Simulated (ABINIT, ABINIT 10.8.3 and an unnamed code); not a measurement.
# Do two plane-wave codes agree on Cs2GeF6 (Fm-3m)?

Wanted: a cross-check of GW on Cs2GeF6 (Fm-3m) between programs and kinds of potentials.

Program: ABINIT 10.8.3 and the unnamed code. Level of theory: LDA and many-body steps on it, plane waves. Results are calculated unless marked as measured.

The database entry behind the starting cell is an old determination (1927), so it need not match the best structure at ambient conditions.

### 1. The starting structure

It takes space group Fm-3m (No. 225, cubic). Conventional cell: a = 8.990 Å, b = 8.990 Å, c = 8.990 Å, α = 90.00°, β = 90.00°, γ = 90.00°. Nearest to Cs lie 12 F at 3.21 Å. Nearest to Ge lie 6 F at 1.80 Å. F has 1 Ge at 1.80 Å and 4 Cs at 3.21 Å nearest. Farther neighbours and most contacts between anions are not listed.

The cell and positions come from the Crystallography Open Database and are kept as given unless a step says otherwise. Spin-orbit coupling is left out unless a step names it.

### 2. Empty states on the mesh, 2×2×2 mesh, 325 bands

This step: ABINIT 10.8.3; DFT, LDA, plane waves, norm-conserving pseudopotentials.

The sums over transitions need many empty states on a uniform mesh; this step solves for them.

run.abi

```
acell 3*1.0 Angstrom
rprim 
  0.000000000000 4.495000000000 4.495000000000
  4.495000000000 0.000000000000 4.495000000000
  4.495000000000 4.495000000000 0.000000000000
ntypat 3
znucl 55 32 9
natom 9
typat 1 1 2 3 3 3 3 3 3
xred 
  0.250000000000 0.250000000000 0.250000000000
  0.750000000000 0.750000000000 0.750000000000
  0.000000000000 0.000000000000 0.000000000000
  0.800000000000 0.200000000000 0.200000000000
  0.200000000000 0.800000000000 0.200000000000
  0.200000000000 0.800000000000 0.800000000000
  0.800000000000 0.200000000000 0.800000000000
  0.200000000000 0.200000000000 0.800000000000
  0.800000000000 0.800000000000 0.200000000000
pp_dirpath "pseudos"
pseudos "Cs.upf, Ge.upf, F.upf"
ecut 56
ngkpt 2 2 2
nshiftk 1
shiftk 0 0 0
kptopt 1
chksymbreak 0
iscf -2
irdden 1
istwfk *1
nband 325
nbdbuf 28
tolwfr 1e-09
nstep 60
prtvol 0
indata_prefix "in"
outdata_prefix "out"
tmpdata_prefix "tmp"
```

Started as:

```
$ OMP_NUM_THREADS=2 mpirun -n 3 abinit run.abi > log
```

Numbers of over 12 decimals in the logs are rounded to 6 here.

Output:

```text
.Version 10.8.3 of ABINIT. v10.8.2 released Aug 2026.

 Symmetries : space group Fm -3 m (#225); Bravais cF (face-center cubic)
[... echo of the input left out ...]
== DATASET  1 ==================================================================
-   mpi_nproc: 3, omp_nthreads: 2 (-1 if OMP is not activated)

--- !DatasetInfo
iteration_state: {dtset: 1, }
dimensions: {natom: 9, nkpt: 3, mband: 325, nsppol: 1, nspinor: 1, nspden: 1, mpw: 24628, }
cutoff_energies: {ecut:  56.0, pawecutdg:  -1.0, }
[...]
2.55269    2.58636    2.58637    2.58637    2.59586    2.59586    2.59586    2.59849
   2.59971    2.59972    2.59972    2.61604    2.61605    2.61606    2.62852    2.62855
   2.62860    2.63101    2.63106    2.66983    2.67110
 prteigrs : prtvol=0 or 1, do not print more k-points.

== END DATASET(S) ==============================================================
================================================================================

 -outvars: echo values of variables after computation  --------
            nband         325
             nkpt           3
          spgroup         225
 [... the other variables as echoed above ...]

 Calculation completed.
```

Wall time 8.5 min (3 MPI ranks of Intel Xeon Platinum 8375C at 2.90GHz (Ice Lake), shared host); peak memory 0.94 GiB.

This step gave:

```yaml
gap: 6.312 eV
k_of_the_valence_top: 0, 0, 0
k_of_the_conduction_bottom: 0, 0, 0
least_direct_gap: 6.312 eV
k_points_computed: 3
lowest_point_of_the_top_converged_band_above_the_valence_top: 69.5931 eV
```

On this mesh the gap is 6.312 eV.

The density comes from a self-consistent run that is not shown.

### 3. Screening, 2×2×2 mesh, 145 bands, screening to 141.5 eV

The RPA dielectric matrix is built and inverted for each q.

This step: RPA screening on LDA, plane waves, norm-conserving pseudopotentials.

run.abi, as its differences from that of step 2:

```diff
@@ -27,10 +27,11 @@
 chksymbreak 0
-iscf -2
-irdden 1
 istwfk *1
-nband 325
-nbdbuf 28
-tolwfr 1e-09
-nstep 60
-prtvol 0
+occopt 1
+irdwfk 1
+optdriver 3
+nband 145
+ecuteps 5.2
+inclvkb 2
+awtr 1
+symchi 1
 indata_prefix "in"
```

Started as:

```
$ OMP_NUM_THREADS=1 mpirun -n 8 abinit run.abi > log
```

Output:

```text
.Version 10.8.3 of ABINIT. v10.8.2 released Aug 2026.

 Symmetries : space group Fm -3 m (#225); Bravais cF (face-center cubic)
[... echo of the input left out ...]
== DATASET  1 ==================================================================
-   mpi_nproc: 8, omp_nthreads: 1 (-1 if OMP is not activated)

--- !DatasetInfo
iteration_state: {dtset: 1, }
dimensions: {natom: 9, nkpt: 3, mband: 145, nsppol: 1, nspinor: 1, nspden: 1, mpw: 24628, }
cutoff_energies: {ecut:  56.0, pawecutdg:  -1.0, }
electrons: {nelect:   8.20000000E+01, charge:   0.00000000E+00, occopt:   1.00000000E+00, tsmear:   1.00000000E-02, }

 SCREENING: Calculation of the susceptibility and dielectric matrices

 Based on a program developped by R.W. Godby, V. Olevano, G. Onida, and L. Reining.
 Incorporated in ABINIT by V. Olevano, G.-M. Rignanese, and M. Torrent.
.Using double precision arithmetic ; gwpc =  8

[... cell and pseudopotentials left out ...]
--------------------------------------------------------------------------------

 ==== K-mesh for the wavefunctions ====
 Number of points in the irreducible wedge :     3
[... list of points left out ...]
 Together with 48 symmetry operations and time-reversal symmetry
 yields     8 points in the full Brillouin Zone.

 ==== Q-mesh for the screening function ====
 Number of points in the irreducible wedge :     3
[... list of points left out ...]
 Together with 48 symmetry operations and time-reversal symmetry
 yields     8 points in the full Brillouin Zone.

 setmesh: FFT mesh size selected  =    54x   54x   54
          total number of points  =       157464

 vcoul_init : cutoff-mode = AUXILIARY_FUNCTION
 q-points for optical limit:   1
     1)      0.000010    0.000020    0.000030

- screening: taking advantage of time-reversal symmetry
- Maximum band index for partially occupied states nbvw = 41
- Remaining bands to be divided among processors   nbcw = 104
- Number of bands treated by each node ~13

 Number of electrons calculated from density =   82.0000; Expected =   82.0000
 average of density, n =  0.066896
 r_s =    1.5282
 omega_plasma =   24.9491 [eV]

 calculating chi0 at frequencies [eV] :
  1    0.000000E+00    0.000000E+00
  2    0.000000E+00    2.494909E+01

--------------------------------------------------------------------------------
  q-point number  1        q = ( 0.000000, 0.000000, 0.000000) [r.l.u.]
--------------------------------------------------------------------------------
[... chi0 elements left out ...]
 For q-point:  0.000010 0.000020 0.000030
  dielectric constant =   2.0121
  dielectric constant without local fields =   2.2979

  Average fulfillment of the sum rule on Im[epsilon] for q-point    1 :     33.15  [%]
[... wings left out ...]
  q-point number  2        q = ( 0.500000, 0.000000, 0.000000) [r.l.u.]
--------------------------------------------------------------------------------
[... chi0 elements left out ...]
  Average fulfillment of the sum rule on Im[epsilon] for q-point    2 :     37.98  [%]

 [... 1 further q-points ...]
```

Wall time 1.8 min (8 MPI ranks); peak memory 8.6 GiB; 14 min of CPU time.

This step gave:

| Item | Value |
| --- | --- |
| ε∞ with local fields, on this mesh, along the program's q direction | 2.012 |
| the same without local fields | 2.298 |
| plasma frequency | 24.95 eV |
| plane waves in the screening matrix | 725 |

Local fields lower ε∞ by 12 %. On a Γ-centred mesh this coarse the value itself is usually too large, while a short band sum pulls it down.

### 4. ABINIT, norm-conserving, Godby-Needs plasmon pole

The self-energy is evaluated for the states that the input lists, and the levels follow from it, in one-shot runs by the linearised quasiparticle equation.

This step: G0W0 on LDA, plane waves, norm-conserving pseudopotentials.

run.abi, as its differences from that of step 3:

```diff
@@ -30,8 +30,15 @@
 irdwfk 1
-optdriver 3
+optdriver 4
 nband 145
+gwcalctyp 0
+ecutsigx 56
+symsigma 1
+nkptgw 1
+kptgw 
+  0.0000000000 0.0000000000 0.0000000000
+bdgw 
+  39 44
 ecuteps 5.2
-inclvkb 2
-awtr 1
-symchi 1
+irdscr 1
+ppmodel 1
 indata_prefix "in"
```

Output:

```text
.Version 10.8.3 of ABINIT. v10.8.2 released Aug 2026.

 Symmetries : space group Fm -3 m (#225); Bravais cF (face-center cubic)
[... echo of the input left out ...]
== DATASET  1 ==================================================================
-   mpi_nproc: 8, omp_nthreads: 1 (-1 if OMP is not activated)

--- !DatasetInfo
iteration_state: {dtset: 1, }
dimensions: {natom: 9, nkpt: 3, mband: 145, nsppol: 1, nspinor: 1, nspden: 1, mpw: 24628, }
cutoff_energies: {ecut:  56.0, pawecutdg:  -1.0, }
electrons: {nelect:   8.20000000E+01, charge:   0.00000000E+00, occopt:   1.00000000E+00, tsmear:   1.00000000E-02, }

 SIGMA: Calculation of the GW corrections

 Based on a program developped by R.W. Godby, V. Olevano, G. Onida, and L. Reining.
 Incorporated in ABINIT by V. Olevano, G.-M. Rignanese, and M. Torrent.
.Using double precision arithmetic ; gwpc =  8

[... cell and pseudopotentials left out ...]
--------------------------------------------------------------------------------

 ==== K-mesh for the wavefunctions ====
 Number of points in the irreducible wedge :     3
[... list of points left out ...]
 Together with 48 symmetry operations and time-reversal symmetry
 yields     8 points in the full Brillouin Zone.

 ==== Q-mesh for screening function ====
 Number of points in the irreducible wedge :     3
[... list of points left out ...]
 Together with 48 symmetry operations and time-reversal symmetry
 yields     8 points in the full Brillouin Zone.

 vcoul_init : cutoff-mode = AUXILIARY_FUNCTION
 q-points for optical limit:   1
     1)      0.000010    0.000020    0.000030
 setmesh: FFT mesh size selected  =    81x   81x   81
          total number of points  =       531441

 Number of electrons calculated from density =   82.0000; Expected =   82.0000
 average of density, n =  0.066896
 r_s =    1.5282
 omega_plasma =   24.9491 [eV]

 === KS Band Gaps ===
  >>>> For spin  1
   Minimum direct gap =   6.3124 [eV], located at k-point      :   0.0000  0.0000  0.0000
   Fundamental gap    =   6.3124 [eV], Top of valence bands at :   0.0000  0.0000  0.0000
                                       Bottom of conduction at :   0.0000  0.0000  0.0000
 SIGMA fundamental parameters:
 PLASMON POLE MODEL  1
 number of plane-waves for SigmaX                24357
 number of plane-waves for SigmaC and W            725
 number of plane-waves for wavefunctions         24357
 number of bands                                   145
 number of independent spin polarizations            1
 number of spinorial components                      1
 number of k-points in IBZ                           3
 number of q-points in IBZ                           3
 number of symmetry operations                      48
 number of k-points in BZ                            8
 number of q-points in BZ                            8
 number of frequencies for dSigma/dE                 9
 frequency step for dSigma/dE [eV]                0.25
 number of omega for Sigma on real axis              0
 max omega for Sigma on real axis  [eV]           0.00
 zcut for avoiding poles [eV]                     0.10

 EPSILON^-1 parameters (SCR file):
 dimension of the eps^-1 matrix on file            725
 dimension of the eps^-1 matrix used               725
 number of plane-waves for wavefunctions         24357
 number of bands                                   145
 number of q-points in IBZ                           3
 number of frequencies                               2
 number of real frequencies                          1
 number of imag frequencies                          1

 matrix elements of self-energy operator (all in [eV])

 Perturbative Calculation

--- !SelfEnergy_ee
iteration_state: {dtset: 1, }
kpoint     : [   0.000,    0.000,    0.000, ]
spin       : 1
KS_gap     :    6.312
QP_gap     :   10.511
Delta_QP_KS:    4.199
data: !SigmaeeData |
     Band     E0 <VxcDFT>   SigX SigC(E0)      Z dSigC/dE  Sig(E)    E-E0       E
       39  -1.490 -22.553 -30.168   5.391   0.805  -0.241 -24.344  -1.791  -3.281
       40  -1.490 -22.553 -30.168   5.391   0.805  -0.241 -24.344  -1.791  -3.281
       41  -1.490 -22.553 -30.168   5.391   0.805  -0.241 -24.344  -1.791  -3.281
       42   4.822 -12.263  -7.488  -2.063   0.888  -0.126  -9.855   2.408   7.230
       43   7.199  -8.399  -3.707  -2.360   0.895  -0.118  -6.313   2.087   9.286
       44   7.199  -8.399  -3.707  -2.360   0.895  -0.118  -6.313   2.087   9.286

== END DATASET(S) ==============================================================
================================================================================

 -outvars: echo values of variables after computation  --------
           etotal      0.0000000000E+00
            nband         145
             nkpt           3
          spgroup         225
 [... the other variables as echoed above ...]

 Calculation completed.
```

Wall time 21 s (8 MPI ranks); peak memory 4.9 GiB; 2.8 min of CPU time.

This step gave:

- G0W0 gap on the points computed: 10.51 eV
- starting gap on the mesh: 6.312 eV
- k of the valence top: 0, 0, 0
- k of the conduction bottom: 0, 0, 0
- Z at the valence top: 0.805
- Z at the conduction bottom: 0.888
- least direct G0W0 gap on the computed points: 10.51 eV

The gap on the mesh goes from 6.31 eV to 10.51 eV, a correction of +4.20 eV.

### 5. Screening, 2×2×2 mesh, 145 bands, screening to 141.5 eV

This step: RPA screening on LDA, plane waves, norm-conserving pseudopotentials.

run.abi, as its differences from that of step 4:

```diff
@@ -30,15 +30,13 @@
 irdwfk 1
-optdriver 4
+optdriver 3
 nband 145
-gwcalctyp 0
-ecutsigx 56
-symsigma 1
-nkptgw 1
-kptgw 
-  0.0000000000 0.0000000000 0.0000000000
-bdgw 
-  39 44
 ecuteps 5.2
-irdscr 1
-ppmodel 1
+inclvkb 2
+awtr 1
+symchi 1
+gwcalctyp 2
+nfreqre 16
+freqremax 40 eV
+nfreqim 8
+spmeth 0
 indata_prefix "in"
```

Output:

```text
.Version 10.8.3 of ABINIT. v10.8.2 released Aug 2026.

 Symmetries : space group Fm -3 m (#225); Bravais cF (face-center cubic)
[... echo of the input left out ...]
== DATASET  1 ==================================================================
-   mpi_nproc: 8, omp_nthreads: 1 (-1 if OMP is not activated)

--- !DatasetInfo
iteration_state: {dtset: 1, }
dimensions: {natom: 9, nkpt: 3, mband: 145, nsppol: 1, nspinor: 1, nspden: 1, mpw: 24628, }
cutoff_energies: {ecut:  56.0, pawecutdg:  -1.0, }
electrons: {nelect:   8.20000000E+01, charge:   0.00000000E+00, occopt:   1.00000000E+00, tsmear:   1.00000000E-02, }

 SCREENING: Calculation of the susceptibility and dielectric matrices

 Based on a program developped by R.W. Godby, V. Olevano, G. Onida, and L. Reining.
 Incorporated in ABINIT by V. Olevano, G.-M. Rignanese, and M. Torrent.
.Using double precision arithmetic ; gwpc =  8

[... cell and pseudopotentials left out ...]
--------------------------------------------------------------------------------

 ==== K-mesh for the wavefunctions ====
 Number of points in the irreducible wedge :     3
[... list of points left out ...]
 Together with 48 symmetry operations and time-reversal symmetry
 yields     8 points in the full Brillouin Zone.

 ==== Q-mesh for the screening function ====
 Number of points in the irreducible wedge :     3
[... list of points left out ...]
 Together with 48 symmetry operations and time-reversal symmetry
 yields     8 points in the full Brillouin Zone.

 setmesh: FFT mesh size selected  =    54x   54x   54
          total number of points  =       157464

 vcoul_init : cutoff-mode = AUXILIARY_FUNCTION
 q-points for optical limit:   1
     1)      0.000010    0.000020    0.000030

- screening: taking advantage of time-reversal symmetry
- Maximum band index for partially occupied states nbvw = 41
- Remaining bands to be divided among processors   nbcw = 104
- Number of bands treated by each node ~13

 Number of electrons calculated from density =   82.0000; Expected =   82.0000
 average of density, n =  0.066896
 r_s =    1.5282
 omega_plasma =   24.9491 [eV]

 calculating chi0 at frequencies [eV] :
  1    0.000000E+00    0.000000E+00
  2    2.666667E+00    0.000000E+00
  3    5.333333E+00    0.000000E+00
[...]
23    0.000000E+00    6.354099E+01
 24    0.000000E+00    8.946640E+01

--------------------------------------------------------------------------------
  q-point number  1        q = ( 0.000000, 0.000000, 0.000000) [r.l.u.]
--------------------------------------------------------------------------------
[... chi0 elements left out ...]
  [... further frequencies ...]

 No. of calculated frequencies >  15, stop printing
 For q-point:  0.000010 0.000020 0.000030
  dielectric constant =   2.0121
  dielectric constant without local fields =   2.2979

  Average fulfillment of the sum rule on Im[epsilon] for q-point    1 :     33.15  [%]
[... wings left out ...]
  q-point number  2        q = ( 0.500000, 0.000000, 0.000000) [r.l.u.]
--------------------------------------------------------------------------------
[... chi0 elements left out ...]
  [... further frequencies ...]

 No. of calculated frequencies >  15, stop printing
  Average fulfillment of the sum rule on Im[epsilon] for q-point    2 :     37.98  [%]

 [... 1 further q-points ...]
```

Run time: 6.3 min. Hardware: 8 MPI ranks; peak memory 10 GiB; 50 min of CPU time.

Numbers from this step:

| Item | Value |
| --- | --- |
| ε∞ with local fields, on this mesh, along the program's q direction | 2.012 |
| the same without local fields | 2.298 |
| plasma frequency | 24.95 eV |
| plane waves in the screening matrix | 725 |

[end of part 1 of 2]

[Paths, hosts, dates, memory and timing lines, banners, echoed tables and standing remarks are left out of the program output.]

[Logs are printed without paths, hosts, clocks, repeated set-up lines and the standing remarks that a program may print on its own settings, such as how far it seeks lower states.]

[Runs of the session that timed out or met a known fault of the program may be left out.]

[Hosts, paths, dates, database ids (printed as entryN), source tags and the programs' standing remarks are cut or masked in the printed files.]

[G0W0 gaps are taken among the corrected bands and points alone; a level outside them can change the order at an edge.]

[Where the unnamed code stands beside ABINIT at settings called matched, ABINIT's density can come from a denser mesh and the files from another edition; pairs whose starting gaps differed by over 0.03 eV were left out, so agreement reads better than it is.]
